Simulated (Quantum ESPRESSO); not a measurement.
# Energy-loss spectra of BaO at finite momentum

What would EELS show for BaO at finite q? The cell comes from an older database entry, whose edges can differ from later determinations, mostly by under a per cent.

Calculated with Quantum ESPRESSO 7.5; DFT, PBE, plane waves with norm-conserving potentials (PseudoDojo), scalar-relativistic, Liouville-Lanczos linear response at finite momentum transfer.

Most raw output is cut from this account.

The database entry behind the starting cell differs from later determinations by our own check (about 0.7 % short), so it need not match the best structure at ambient conditions.

### 1. Starting point

It takes space group Fm-3m (No. 225, cubic). The conventional cell has a = 5.500 Å, b = 5.500 Å, c = 5.500 Å, α = 90.00°, β = 90.00°, γ = 90.00°. Nearest to Ba lie 6 O at 2.75 Å. Nearest to O lie 6 Ba at 2.75 Å. Farther neighbours and most contacts between anions are not listed.

Coordinates:

```cif
data_structure
_symmetry_space_group_name_H-M 'P 1'
_symmetry_Int_Tables_number 1
_cell_length_a 3.8891
_cell_length_b 3.8891
_cell_length_c 3.8891
_cell_angle_alpha 60.000
_cell_angle_beta 60.000
_cell_angle_gamma 60.000
_cell_volume 41.59
loop_
_atom_site_label
_atom_site_type_symbol
_atom_site_fract_x
_atom_site_fract_y
_atom_site_fract_z
_atom_site_occupancy
Ba1 Ba 0.00000 0.00000 0.00000 1
O2 O 0.50000 0.50000 0.50000 1
```

### 2. Ground state

The self-consistent density comes first; it also tells whether there is a gap, which decides the occupations and the need for a Drude term.

This step: DFT, PBE, plane waves with norm-conserving potentials (PseudoDojo), scalar-relativistic, ground state (Quantum ESPRESSO 7.5).

scf.in reads:

```
&control
  calculation = 'scf'
  prefix = 'x'
  outdir = './tmp'
  pseudo_dir = './'
  verbosity = 'high'
/
&system
  ibrav = 0
  nat = 2
  ntyp = 2
  ecutwfc = 90
  occupations = 'smearing'
  smearing = 'fd'
  degauss = 0.003675
  nbnd = 12
/
&electrons
  conv_thr = 1e-09
  electron_maxstep = 100
/
ATOMIC_SPECIES
  Ba 1.0 Ba.upf
  O 1.0 O.upf
CELL_PARAMETERS angstrom
  0.000000000000 2.750000000000 2.750000000000
  2.750000000000 0.000000000000 2.750000000000
  2.750000000000 2.750000000000 0.000000000000
ATOMIC_POSITIONS crystal
  Ba 0.000000000000 0.000000000000 0.000000000000
  O 0.500000000000 0.500000000000 0.500000000000
K_POINTS automatic
  7 7 7 0 0 0
```

Started as:

```bash
$ mpirun -n 4 pw.x -nk 4 -in scf.in
```

Elapsed: 7.1 s, on 4 MPI ranks of Arm Neoverse V1, shared host; peak memory 0.08 GiB; 28 s of CPU time.

This step gave:

- total energy: -89.46 Ry
- gap on the k-mesh: 2.078 eV
- direct gap on the mesh: 2.259 eV

There is a gap, 2.08 eV on this mesh (points off the mesh can give less).

### 3. Ground state with the final occupations

The ground state once more, with the occupations that the first run showed to fit.

Edit scf.in of step 2 so:

```diff
@@ -12,6 +12,3 @@
   ecutwfc = 90
-  occupations = 'smearing'
-  smearing = 'fd'
-  degauss = 0.003675
-  nbnd = 12
+  occupations = 'fixed'
 /
```

Started as:

```bash
$ mpirun -n 4 pw.x -nk 4 -in scf.in
```

Wall time 5.6 s (4 MPI ranks); peak memory 0.07 GiB; 22 s of CPU time.

### 4. Loss function, TDDFT

The inverse dielectric function at finite momentum is what electrons and inelastic X-rays measure.

This step: DFT, PBE, plane waves with norm-conserving potentials (PseudoDojo), scalar-relativistic, Liouville-Lanczos linear response at finite momentum transfer (Quantum ESPRESSO 7.5).

eels.in reads:

```
&lr_input
  prefix = 'x'
  outdir = './tmp'
  restart = .false.
/
&lr_control
  calculator = 'lanczos'
  itermax = 300
  q1 = 0.18569
  q2 = 0.0
  q3 = 0.0
  approximation = 'TDDFT'
  pseudo_hermitian = .true.
/
```

spectrum.in reads:

```
&lr_input
  prefix = 'x'
  outdir = './tmp'
  eels = .true.
  itermax0 = 300
  itermax = 20000
  extrapolation = 'osc'
  epsil = 0.02205
  units = 1
  start = 0.0
  end = 40
  increment = 0.08
/
```

Started as:

```bash
$ mpirun -n 4 turbo_eels.x -nk 4 -in eels.in
$ turbo_spectrum.x -in spectrum.in
```

It took 3 min on 4 MPI ranks; peak memory 0.17 GiB; 12 min of CPU time.

Read-outs, printed or worked out from the files:

- f-sum rule violated by: 27.47 %
- centre of weight of the strongest loss peak in the window: 28.24 eV

|q| = 0.30 Å⁻¹. The momentum lies along (1.00, 0.00, 0.00); sum at mesh points, not converged in k. The loss function −Im 1/ε(q,E), q = 0.30 Å⁻¹ by energy loss; read off at these points:

energy loss (eV), loss function −Im 1/ε(q,E), q = 0.30 Å⁻¹ and a bar:
```
      0.0       0.00 
      1.0       0.00 
      2.0       0.00 
      3.0       0.01 
      4.0       0.01 
      5.0       0.01 
      6.0       0.03 #
      7.0       0.12 ##
      8.0       0.22 ####
      9.0       0.30 ######
     10.0       0.35 #######
     11.0       0.39 #######
     12.0       0.41 ########
     13.0       0.41 ########
     14.0       0.41 ########
     15.0       0.41 ########
     16.0       0.41 ########
     17.0       0.41 ########
     18.0       0.42 ########
     19.0       0.45 #########
     20.0       0.48 #########
     21.0       0.55 ###########
     22.0       0.64 ############
     23.0       0.78 ###############
     24.0       0.97 ###################
     25.0       1.21 #######################
     26.0       1.43 ############################
     27.0       1.54 ##############################
     27.3       1.55 ##############################
     28.0       1.51 #############################
     29.0       1.40 ###########################
     30.0       1.27 #########################
     31.0       1.16 ######################
     32.0       1.06 #####################
     33.0       0.97 ###################
     34.0       0.86 #################
     35.0       0.74 ##############
     36.0       0.62 ############
     37.0       0.50 ##########
     38.0       0.41 ########
     39.0       0.33 ######
     40.0       0.28 #####
```

The loss function −Im 1/ε(q,E), q = 0.30 Å⁻¹ has its highest peak at 27.3 eV.

### 5. Loss function, RPA

At finite momentum transfer the loss function −Im 1/ε shows plasmons and single-particle transitions.

Edit eels.in of step 4 so:

```diff
@@ -11,3 +11,3 @@
   q3 = 0.0
-  approximation = 'TDDFT'
+  approximation = 'RPA_with_CLFE'
   pseudo_hermitian = .true.
```

spectrum.in is that of step 4.

The job ended after 3 min (4 MPI ranks; peak memory 0.17 GiB; 12 min of CPU time).

Read-outs, printed or worked out from the files:

| Item | Value |
| --- | --- |
| f-sum rule violated by | 30.1 % |

|q| = 0.30 Å⁻¹. The momentum lies along (1.00, 0.00, 0.00); sum at mesh points, not converged in k. Table of loss function −Im 1/ε(q,E), q = 0.30 Å⁻¹ by energy loss; read off at these points:

```
energy loss (eV)  loss function −Im 1/ε(q,E), q = 0.30 Å⁻¹
             0.0                                         0
             1.0                                   0.00143
             2.0                                   0.00301
             3.0                                   0.00494
             4.0                                   0.00761
             5.0                                    0.0120
             6.0                                    0.0224
             7.0                                    0.0903
             8.0                                     0.220
             9.0                                     0.302
            10.0                                     0.359
            11.0                                     0.399
            12.0                                     0.422
            13.0                                     0.433
            14.0                                     0.434
            15.0                                     0.431
            16.0                                     0.426
            17.0                                     0.425
            18.0                                     0.430
            19.0                                     0.445
            20.0                                     0.474
            21.0                                     0.523
            22.0                                     0.598
            23.0                                     0.708
            24.0                                     0.859
            25.0                                      1.04
            26.0                                      1.22
            27.0                                      1.33
            27.5                                      1.34
            28.0                                      1.33
            29.0                                      1.26
            30.0                                      1.18
            31.0                                      1.10
            32.0                                      1.04
            33.0                                     0.981
            34.0                                     0.907
            35.0                                     0.807
            36.0                                     0.686
            37.0                                     0.562
            38.0                                     0.452
            39.0                                     0.364
            40.0                                     0.298
```

The loss function −Im 1/ε(q,E), q = 0.30 Å⁻¹ has its highest peak at 27.5 eV.

### 6. What came out

* centre of weight of the strongest loss peak in the window (loss function, TDDFT, q = 0.30 per Å): 28.2 eV

What this shows: At q = 0.30 Å⁻¹ the loss function has distinct maxima near 27.3 eV. Heights and fine structure depend on the k-mesh and the broadening typed, and on the length of the Lanczos chain. Spin-orbit coupling is left out although heavy atoms are present. The window ends at 40 eV, and stronger loss can lie above it. Excitons are missing, and the PBE gap shifts the onset of loss.

[Machine, clock, banner and «Message from routine» lines are left out of the logs.]

[Logs are printed without paths, hosts, clocks, repeated set-up lines and the standing remarks that a program may print on its own settings, such as how far it seeks lower states.]

[Hosts, paths, dates, database ids (printed as entryN), source tags and the programs' standing remarks are cut or masked in the printed files.]
